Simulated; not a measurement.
**ZnS (F-43m) under uniaxial strain along [001]**

Aim: how do the optical modes of ZnS (F-43m) shift and split under this strain?

Calculated with an electronic-structure code; DFT PBE, scalar-relativistic, plane waves, PAW; PAW set soft_1.

The database entry behind the starting cell differs from later determinations by our own check (about 0.1 % short), so it need not match the best structure at ambient conditions.

**1. Set-up**

It takes space group F-43m (No. 216, cubic). The conventional cell has a = 5.404 Å, b = 5.404 Å, c = 5.404 Å, α = 90.00°, β = 90.00°, γ = 90.00°. S has 4 Zn at 2.34 Å nearest. Nearest to Zn lie 4 S at 2.34 Å. Farther neighbours and most contacts between anions are not listed.

**2. Relaxation**

Harmonic phonons are second derivatives at a point where the forces vanish, and they are wanted at zero stress, so atoms and cell are relaxed first.

input.yaml

```yaml
crystal:
  lattice:
    - [0.0, 2.702, 2.702]
    - [2.702, 0.0, 2.702]
    - [2.702, 2.702, 0.0]
  atoms:
    - { symbol: S, position: [0.0, 0.0, 0.0] }
    - { symbol: Zn, position: [0.75, 0.75, 0.75] }
kpoints:
  mp_grid: { grid: [10, 10, 10] }
hamiltonian:
  xc: pbe
  pseudopotentials: { kind: paw, paw: { folder: soft_1 } }
scf:
  occupations: { method: gaussian, width: 0.02 }
output:
  forces: true
  stress: true
  eigenvalues: true
  write_density: true
  write_potential: true
  elf: true
  volumetric_format: npy
relax:
  adjacent_minimum: "off"
  f_tol: 0.005
  max_steps: 80
  cell: { stress_tol: 0.05 }
```

The run is started by

```bash
$ dft run input.yaml --threads 4 --pin off --max-ram 10240MiB --backend cpu --events-out ev --progress --plain --runs-dir out
```

Numbers of over 12 decimals in the logs are rounded to 6 here.

Output:

```text
Engine: dft, x86_64-unknown-linux-gnu
Pseudopotentials: kind: paw
Pseudopotential: S, paw, valence charge 6, recommended cutoff 420 eV (normal), soft_1/S.paw
Pseudopotential: Zn, paw, valence charge 12, recommended cutoff 420 eV (normal), soft_1/Zn.paw
Functional definition: PBE
  parameter kappa = 0.804
  parameter beta = 0.066725
  exchange = pbe_x(kappa = kappa, mu = beta*pi^2/3)
  correlation = pbe_c(beta = beta)
Crystal: 2 atoms, lattice volume = 39.454 Å³
Basis set: ecut = 420 eV, 749 PW (Γ), exchange–correlation on 54×54×54 points (8 copies of the dense FFT grid, shifted against one another)
Bands: 13, of which v1, the nominal top of the filled ones, is band 9 counted from 1 (8 counted from 0)
Symmetry: 24 space group operations
Space group: F-43m (ITA 216), of the structure as read, at distance tolerance 3.4e-5 Å
k-points: 47 of 1000 (time reversal used)
Non-local potential: S, projectors of the file, l = 0: 2, l = 1: 2, l = 2: 1
Non-local potential: Zn, projectors of the file, l = 0: 2, l = 1: 2, l = 2: 3, l = 3: 1
PAW form: soft (Blöchl's): semilocal exchange-correlation on the pseudo side does not see the compensation charge
PAW one-centre angular grid: S, 110 points (default); XC on 64 Gauss nodes
PAW one-centre angular grid: Zn, 590 points (default); XC on 64 Gauss nodes
Initial density: superposition of atomic densities (chi_scale 0.1, normalization cell, long waves kept (reshape's long-wave potential 0.00 eV rms))
Initial wavefunctions: pseudopotential atomic-orbital guess
Functional: x = pbe(κ = 0.804, μ = 0.219515), c = pbe(β = 0.066725)
SCF iter   1: F=—  HF=-4222.825618 eV  |F-HF|=—  |Δ(HF+E_count)|=         —  Δρ=4.13e-2  dr2=4.11e-1  ethr=3.10e-3  ⟨swp⟩=6.6  Hψ=4502  notcnv=0
preconditioner: auto → none  [insulator: Δε(μ)=2.308 eV  Ē_g=12.551 eV  σ=0.020 eV  W_gap=1.00  n_scr=14 (ndim 8)  ℏωp=25.1 eV  f_vac=0.000  D(μ)=0.00/eV (n_scr^D=0)  ε∞_Penn≈5.0]
SCF iter   2: F=—  HF=-4222.742907 eV  |F-HF|=—  |Δ(HF+E_count)|=   8.27e-2  Δρ=1.44e-2  dr2=4.56e-2  ethr=2.28e-3  ⟨swp⟩=2.0  Hψ=1550  notcnv=0
SCF iter   3: F=—  HF=-4222.735352 eV  |F-HF|=—  |Δ(HF+E_count)|=   7.55e-3  Δρ=1.05e-2  dr2=2.12e-2  ethr=2.53e-4  ⟨swp⟩=2.0  Hψ=1177  notcnv=0
SCF iter   4: F=—  HF=-4222.731843 eV  |F-HF|=—  |Δ(HF+E_count)|=   3.51e-3  Δρ=2.45e-3  dr2=1.69e-3  ethr=1.18e-4  ⟨swp⟩=2.0  Hψ=1551  notcnv=0
SCF iter   5: F=—  HF=-4222.731794 eV  |F-HF|=—  |Δ(HF+E_count)|=   4.98e-5  Δρ=6.35e-4  dr2=9.03e-5  ethr=9.39e-6  ⟨swp⟩=2.3  Hψ=1119  notcnv=0
SCF iter   6: F=—  HF=-4222.731832 eV  |F-HF|=—  |Δ(HF+E_count)|=   3.84e-5  Δρ=9.53e-5  dr2=1.61e-6  ethr=5.01e-7  ⟨swp⟩=2.7  Hψ=1064  notcnv=0
SCF iter   7: F=-4222.731832 eV  HF=-4222.731832 eV  |F-HF|=2.85e-8  |Δ(HF+E_count)|=   3.08e-7  Δρ=1.07e-5  dr2=2.98e-8  ethr=5.56e-10  ⟨swp⟩=8.9  Hψ=5357  notcnv=0
SCF 1 converged in 7 iterations: F = -4222.731832 eV  dr2 = 2.98e-8
  greatest PAW one-centre occupation: 0.983 electrons in one spin orbital (limit 2), on the Zn atom at site 1 (counted from 0), in its partial waves of l = 2
relax step   1: F+E_penalty+E_count = -4222.73183232 eV  Δ(F+E_penalty+E_count) = +0.000e0 eV  max|allowed force component| = 1.850e-16 eV/Å  Δτ_max = 0.0000 Å  P = +1.602 GPa  Ω = 39.454 Å³  (7 SCF iters, dr2 threshold 1.00e-7 eV, accepted)
Crystal: 2 atoms, lattice volume = 39.945 Å³
Initial density: handed on by an earlier stage of this run
Initial wavefunctions: those handed on with the density
iter 1 solved again at ethr=9.39e-7 eV; its pass at ethr=3.10e-3 eV (dr2=1.69e-4 eV) is discarded
SCF iter   1: F=—  HF=-4222.735092 eV  |F-HF|=—  |Δ(HF+E_count)|=         —  Δρ=4.80e-4  dr2=1.02e-4  ethr=9.39e-7  ⟨swp⟩=3.4  Hψ=5119  notcnv=0
preconditioner: auto → none  [insulator: Δε(μ)=2.052 eV  Ē_g=12.142 eV  σ=0.020 eV  W_gap=1.00  n_scr=14 (ndim 8)  ℏωp=24.9 eV  f_vac=0.027  D(μ)=0.00/eV (n_scr^D=0)  ε∞_Penn≈5.2]
SCF iter   2: F=—  HF=-4222.735077 eV  |F-HF|=—  |Δ(HF+E_count)|=   1.56e-5  Δρ=2.03e-4  dr2=1.83e-5  ethr=5.65e-7  ⟨swp⟩=2.8  Hψ=1006  notcnv=0
SCF iter   3: F=—  HF=-4222.735077 eV  |F-HF|=—  |Δ(HF+E_count)|=   3.80e-7  Δρ=1.57e-4  dr2=5.25e-6  ethr=1.01e-7  ⟨swp⟩=2.0  Hψ=986  notcnv=0
SCF iter   4: F=-4222.735077 eV  HF=-4222.735077 eV  |F-HF|=3.34e-8  |Δ(HF+E_count)|=   4.59e-7  Δρ=2.48e-5  dr2=1.93e-7  ethr=1.11e-9  ⟨swp⟩=8.4  Hψ=4762  notcnv=0
SCF 2 converged in 4 iterations: F = -4222.735077 eV  dr2 = 1.93e-7
relax step   2: F+E_penalty+E_count = -4222.73507662 eV  Δ(F+E_penalty+E_count) = -3.244e-3 eV  max|allowed force component| = 8.558e-17 eV/Å  Δτ_max = 0.0000 Å  P = +0.679 GPa  Ω = 39.945 Å³  energy of the carried Pulay correction = -2.358e-4 eV  (4 SCF iters, dr2 threshold 2.00e-7 eV, accepted)
Crystal: 2 atoms, lattice volume = 40.314 Å³
iter 1 solved again at ethr=5.32e-7 eV; its pass at ethr=3.10e-3 eV (dr2=9.57e-5 eV) is discarded
SCF iter   1: F=—  HF=-4222.735716 eV  |F-HF|=—  |Δ(HF+E_count)|=         —  Δρ=3.48e-4  dr2=5.82e-5  ethr=5.32e-7  ⟨swp⟩=3.3  Hψ=5070  notcnv=0
preconditioner: auto → none  [insulator: Δε(μ)=2.012 eV  Ē_g=12.098 eV  σ=0.020 eV  W_gap=1.00  n_scr=14 (ndim 8)  ℏωp=24.8 eV  f_vac=0.028  D(μ)=0.00/eV (n_scr^D=0)  ε∞_Penn≈5.2]
SCF iter   2: F=—  HF=-4222.735708 eV  |F-HF|=—  |Δ(HF+E_count)|=   7.54e-6  Δρ=1.45e-4  dr2=9.40e-6  ethr=3.23e-7  ⟨swp⟩=2.8  Hψ=992  notcnv=0
SCF iter   3: F=—  HF=-4222.735710 eV  |F-HF|=—  |Δ(HF+E_count)|=   1.60e-6  Δρ=1.18e-4  dr2=3.20e-6  ethr=5.22e-8  ⟨swp⟩=2.0  Hψ=987  notcnv=0
SCF iter   4: F=-4222.735710 eV  HF=-4222.735710 eV  |F-HF|=5.81e-8  |Δ(HF+E_count)|=   4.08e-7  Δρ=2.20e-5  dr2=1.37e-7  ethr=1.11e-9  ⟨swp⟩=7.5  Hψ=4402  notcnv=0
SCF 3 converged in 4 iterations: F = -4222.735710 eV  dr2 = 1.37e-7
  greatest PAW one-centre occupation: 0.984 electrons in one spin orbital (limit 2), on the Zn atom at site 1 (counted from 0), in its partial waves of l = 2
relax step   3: F+E_penalty+E_count = -4222.73570950 eV  Δ(F+E_penalty+E_count) = -6.329e-4 eV  max|allowed force component| = 3.701e-17 eV/Å  Δτ_max = 0.0000 Å  P = +0.026 GPa  Ω = 40.314 Å³  energy of the carried Pulay correction = -4.098e-4 eV  (4 SCF iters, dr2 threshold 2.00e-7 eV, accepted)
Initial wavefunctions: pseudopotential atomic-orbital guess (no wavefunctions were taken with the density)
iter 1 solved again at ethr=2.92e-7 eV; its pass at ethr=3.10e-3 eV (dr2=5.25e-5 eV) is discarded
SCF iter   1: F=—  HF=-4222.735793 eV  |F-HF|=—  |Δ(HF+E_count)|=         —  Δρ=1.71e-4  dr2=5.55e-7  ethr=2.92e-7  ⟨swp⟩=3.2  Hψ=6352  notcnv=0
preconditioner: auto → none  [insulator: Δε(μ)=2.013 eV  Ē_g=12.097 eV  σ=0.020 eV  W_gap=1.00  n_scr=14 (ndim 8)  ℏωp=24.8 eV  f_vac=0.027  D(μ)=0.00/eV (n_scr^D=0)  ε∞_Penn≈5.2]
SCF iter   2: F=—  HF=-4222.736038 eV  |F-HF|=—  |Δ(HF+E_count)|=   2.45e-4  Δρ=1.23e-4  dr2=1.59e-6  ethr=3.08e-9  ⟨swp⟩=2.1  Hψ=1041  notcnv=0
SCF iter   3: F=—  HF=-4222.736107 eV  |F-HF|=—  |Δ(HF+E_count)|=   6.96e-5  Δρ=4.05e-5  dr2=2.52e-7  ethr=3.08e-9  ⟨swp⟩=2.0  Hψ=992  notcnv=0
SCF iter   4: F=—  HF=-4222.736118 eV  |F-HF|=—  |Δ(HF+E_count)|=   1.08e-5  Δρ=4.91e-6  dr2=2.76e-9  ethr=1.40e-9  ⟨swp⟩=2.0  Hψ=987  notcnv=0
SCF iter   5: F=—  HF=-4222.736118 eV  |F-HF|=—  |Δ(HF+E_count)|=   1.37e-7  Δρ=6.52e-7  dr2=8.62e-11  ethr=1.53e-11  ⟨swp⟩=2.2  Hψ=1002  notcnv=0
SCF iter   6: F=-4222.736118 eV  HF=-4222.736118 eV  |F-HF|=7.82e-11  |Δ(HF+E_count)|=   1.56e-9  Δρ=1.38e-7  dr2=5.80e-12  ethr=1.00e-12  ⟨swp⟩=6.7  Hψ=2965  notcnv=0
SCF 4 converged in 6 iterations: F = -4222.736118 eV  dr2 = 5.80e-12
relax step   4: F+E_penalty+E_count = -4222.73611822 eV  Δ(F+E_penalty+E_count) = -4.087e-4 eV  max|allowed force component| = 4.163e-17 eV/Å  Δτ_max = 0.0000 Å  P = +0.026 GPa  Ω = 40.314 Å³  stress off target by 2.62e-2 GPa  SCF on the basis re-selected at this cell (its energy is not comparable with the rows above)  (6 SCF iters)
basis re-selected at this cell: Δ(F+E_penalty+E_count) = -4.087e-4 eV, ΔP = +0.000 GPa vs the last step (what re-selecting the basis moved, of the pressure what is left beyond the Pulay correction that the steps carried, after the strain that the cell walked since its last selection, with what the two solves' SCF thresholds leave and, on support functions, any second-order correction that the steps lacked; it is no m [...]
SCF converged after 6 iterations
Free energy (F): -4222.736118 eV
Harris-Foulkes:  -4222.736118 eV  (|F-HF|=7.82e-11)
Internal energy: -4222.736118 eV  (E = F + TS)
E sigma→0 (E₀):  -4222.736118 eV
Fermi energy:    6.500686 eV
--- Per-component energies (eV) ---
  E_band       = 1.082224
  E_kinetic    = 252.608116
  E_local      = -2281.413988  (includes V_loc(G=0)·N_el)
  E_nonlocal   = 854.871139
  E_hartree    = 869.247166
  E_xc         = -167.104261
  E_vxc        = -133.394453  (∫ρ·V_xc dr)
  E_paw        = -2506.541184  (= ΣΔE_a)
  E_vpaw       = -430.082672  (= ΣTr[D̂ρ^β])
  E_aug_tail   = -0.000270  (compensation charges beyond the density's cutoff)
  E_ewald      = -1244.402837
  E_smearing   = -0.000000  (= −TS)
  E_closure    = 0.000000  (closes the sum)
  Σ components = -4222.736118   (vs F -4222.736118, Δ=0.00e0)
--- Forces (eV/Å), atoms counted from 1 ---
  atom   1  S     -0.00000000     0.00000000     0.00000000
  atom   2  Zn     0.00000000     0.00000000    -0.00000000
  max |Σ_I F_I| component: 3.01e-17 eV/Å
--- Stress (GPa, compression-positive) ---
        0.026165      -0.000000      -0.000000
       -0.000000       0.026165       0.000000
       -0.000000       0.000000       0.026165
  P = ⅓ Tr σ = 0.0262 GPa (0.262 kbar)
--- Band table (eV; the first three rows and the last of 47) ---
  k-point 0: bands = [... 5 lower, -0.2870, 5.4943, 5.4943, 5.4943, 7.5069, 11.8780, 11.8780, 11.8780]
  k-point 1: bands = [... 5 lower, -0.2883, 4.7120, 5.4007, 5.4007, 8.1198, 11.7806, 12.0427, 12.0427]
  k-point 2: bands = [... 5 lower, -0.2882, 3.3822, 5.1731, 5.1731, 8.7842, 11.9798, 12.3731, 12.3731]
  k-point 46: bands = [... 5 lower, 0.0759, 1.0075, 2.8931, 2.9075, 10.8052, 11.1361, 13.7836, 14.0189]
--- Relaxed structure (3 steps of the walk, 3 accepted, 1 SCFs on fresh bases) ---
  F+E_penalty+E_count = -4222.73611822 eV   max|allowed force component| = 4.163e-17 eV/Å   (the final SCF, on the basis selected at the relaxed cell)
  cell:  # Å, volume = 40.3135 Å³
    - [0, 2.721491, 2.721491]
    - [2.721491, 0, 2.721491]
    - [2.721491, 2.721491, 0]
  atoms:
    - { symbol: S, position: [0, 0, 0] }
    - { symbol: Zn, position: [0.750000, 0.750000, 0.750000] }
```

Wall time 4.4 s (4 threads of Intel Xeon Platinum 8259CL at 2.50GHz (Skylake/Cascade Lake), shared host); peak memory 0.39 GiB; 16 s of CPU time.

Step by step:

```csv
step,energy less that of the first step (eV),largest force component (eV/Å),pressure (GPa),volume (Å³)
1,0.0000,0.0000,1.60,39.45
2,-0.0032,0.0000,0.68,39.94
3,-0.0039,0.0000,0.03,40.31
4*,-0.0043,0.0000,0.03,40.31
```

Relaxation steps marked * repeat the geometry before them on a plane-wave basis chosen anew for their cell, so energy and pressure can jump there.

Forces are held to the 24 operations that the run works with; a distortion that breaks them can't arise in this run.

```csv
"conventional cell, symmetrised",before,after,change
a (Å),5.404,5.443,+0.7 %
b (Å),5.404,5.443,+0.7 %
c (Å),5.404,5.443,+0.7 %
volume (Å³/atom),19.73,20.16,+2.2 %
```

The relaxed structure:

```xyz
2
Lattice="0.0000 2.7215 2.7215 2.7215 0.0000 2.7215 2.7215 2.7215 0.0000" Properties=species:S:1:pos:R:3 pbc="T T T"
S     0.0000    0.0000    0.0000
Zn    4.0822    4.0822    4.0822
```

This step gave:

| Quantity | Value |
| --- | --- |
| pressure | 0.02617 GPa |
| gap on the k-mesh | 2.013 eV |
| volume per atom | 20.16 Å³ |

Electrostatic potential energy in the ac plane of a cell with a along [110], b along [-110] and c along [001] of the cube at fractional y = 0.000, with atoms of S and Zn within 0.2 Å of it. With pseudopotentials it is smooth inside the atoms' cores, unlike the true potential.

Ten even steps from '_' (-54 eV) to '@' (11 eV), each cell a mean:
```
----##@@@@@@@@@@##------++%%@@@@@@@@%%==--
==**%%@@@@@@@@@@%%**==++##@@@@@@@@@@@@##++
%%@@@@@@@@@@@@@@@@@@%%%%@@@@@@@@@@@@@@@@%%
@@@@@@@@@@@@@@@@@@@@@@@@@@@@@@@@@@@@@@@@@@
@@@@@@@@@@@@@@@@@@@@@@@@@@@@@@@@@@@@@@@@@@
@@@@@@@@@@@@@@@@@@@@@@@@@@@@@@@@@@@@@@@@@@
@@@@@@@@@@@@@@@@@@@@@@@@@@@@@@@@@@@@@@@@@@
@@@@@@@@@@%%@@@@@@@@@@@@@@@@@@%%%%@@@@@@@@
@@@@@@%%++==++%%@@@@@@@@@@@@**====##@@@@@@
@@@@@@++..__..++@@@@@@@@@@##--____--##@@@@
@@@@%%==______++%%@@@@@@@@##::____::##@@@@
##%%%%**::..::**%%%%####%%%%==....==%%%%##
--==%%%%##**##%%##==----**%%%%****%%%%**--
==--**@@@@@@@@@@**--==--==%%@@@@@@@@%%==--
```
Columns run along a (7.7 Å; values clipped at the 3rd and 97th percentile), rows up along c (5.4 Å), edges of the conventional cell, whose origin can differ from the input's. Atoms in or near the plane, at fractional coordinates: S at (0.50, 0.00), S at (0.00, 0.00), Zn at (0.75, 0.25), Zn at (0.25, 0.25).

Valence density in the ac plane of a cell with a along [110], b along [-110] and c along [001] of the cube at fractional y = 0.000, with atoms of S and Zn within 0.2 Å of it. It is the smooth field of the valence electrons, not physical close to the nuclei.

Ten steps, logarithmic in the rise over the least value, from '_' (0 e/Å³) to '@' (33 e/Å³), each cell a mean:
```
::::::..______..::::::::::..________..::::
::::..__________..::::::::..________..::::
....______________........____________....
__________________________________________
__________________________________________
__________________________________________
__________________________________________
__________..__________________....________
______..::--::..____________..----..______
______::**%%**::__________..==%%##==..____
......--##@@##--............++@@@@++......
::::..::==**==::..::::::....--****--....::
----::....::....::------::::..::::..::::--
..--::..______..::--..::--::..____..::--::
```
Columns run along a (7.7 Å), rows up along c (5.4 Å), edges of the conventional cell, whose origin can differ from the input's. Atoms in or near the plane, at fractional coordinates: S at (0.50, 0.00), S at (0.00, 0.00), Zn at (0.75, 0.25), Zn at (0.25, 0.25).

ELF in the ac plane of a cell with a along [110], b along [-110] and c along [001] of the cube at fractional y = 0.000, with atoms of S and Zn within 0.2 Å of it. It is the smooth field of the valence electrons, not physical close to the nuclei.

Ten even steps from '_' (0.00) to '@' (0.86), each cell a mean:
```
::**@@##::..::##@@**::==%%%%==....++%%%%--
%%@@%%++..__..++%%@@%%%%%%##--____--##%%%%
%%##++::______::++%%%%%%##==..____..==##%%
++==::__________::==++==--..________..--==
..__________________....________________..
__________________________________________
________......______________........______
____............__________............____
____..............______................__
::::....______....::::::::..______....::::
**++::..______..::++##**==..________::==**
@@@@++::______::**@@@@@@%%--..____..--%%@@
**@@@@==......==@@@@**##@@##::....::##@@##
..**@@##::..--##@@**__::@@@@==..::++@@%%::
```
Columns run along a (7.7 Å), rows up along c (5.4 Å), edges of the conventional cell, whose origin can differ from the input's. Atoms in or near the plane, at fractional coordinates: S at (0.50, 0.00), S at (0.00, 0.00), Zn at (0.75, 0.25), Zn at (0.25, 0.25).

In this step the volume went from 19.73 to 20.16 Å³/atom.

**3. Tight relaxation**

Phonons need small forces and stress, so the relaxation is finished with tight tolerances on 12×12×12 k points.

input.yaml

```yaml
crystal:
  lattice:
    - [0.0, 2.7214907833, 2.7214907833]
    - [2.7214907833, 0.0, 2.7214907833]
    - [2.7214907833, 2.7214907833, 0.0]
  atoms:
    - { symbol: S, position: [0.0, 0.0, 0.0] }
    - { symbol: Zn, position: [0.75, 0.75, 0.75] }
kpoints:
  mp_grid: { grid: [12, 12, 12] }
hamiltonian:
  xc: pbe
  pseudopotentials: { kind: paw, paw: { folder: soft_1 } }
scf:
  occupations: { method: fixed }
output:
  forces: true
  stress: true
  eigenvalues: true
relax:
  adjacent_minimum: "off"
  f_tol: 0.001
  max_steps: 60
  cell: { stress_tol: 0.01 }
```

Output:

```text
[...]
Crystal: 2 atoms, lattice volume = 40.314 Å³
Basis set: ecut = 420 eV, 749 PW (Γ), exchange–correlation on 54×54×54 points (8 copies of the dense FFT grid, shifted against one another)
Bands: 13, of which v1, the nominal top of the filled ones, is band 9 counted from 1 (8 counted from 0)
Symmetry: 24 space group operations
[...]
k-points: 72 of 1728 (time reversal used)
[...]
k-point 71: bands = [... 5 lower, 0.0878, 1.0030, 2.8453, 2.8605, 11.1864, 11.4080, 13.2933, 13.6945]
--- Relaxed structure (3 steps of the walk, 3 accepted, 1 SCFs on fresh bases) ---
[...]
cell:  # Å, volume = 40.3286 Å³
    - [0, 2.721831, 2.721831]
    - [2.721831, 0, 2.721831]
    - [2.721831, 2.721831, 0]
  atoms:
    - { symbol: S, position: [0, 0, 0] }
    - { symbol: Zn, position: [0.75, 0.75, 0.75] }
[key lines of the parts left out:]
SCF converged after 6 iterations
Free energy (F): -4222.736156 eV
Fermi energy:    5.489459 eV
P = ⅓ Tr σ = 0.0001 GPa (0.001 kbar)
```

Wall time 5.6 s (4 threads); peak memory 0.41 GiB; 20 s of CPU time.

Little changed from the start: no atom moved by 0.005 Å and no cell edge by 0.1 %.

This step gave:

```
pressure          : 6.35e-5 GPa
gap on the k-mesh : 2.011 eV
```

The forces vanish by symmetry and the pressure is 0.000 GPa, within the tolerances set. The cell now holds 20.16 Å³/atom.

(Continued in part 2 of 3.)

[Logs are printed without paths, hosts, clocks, repeated set-up lines and the standing remarks that a program may print on its own settings, such as how far it seeks lower states.]

[Hosts, paths, dates, database ids (printed as entryN), source tags and the programs' standing remarks are cut or masked in the printed files.]
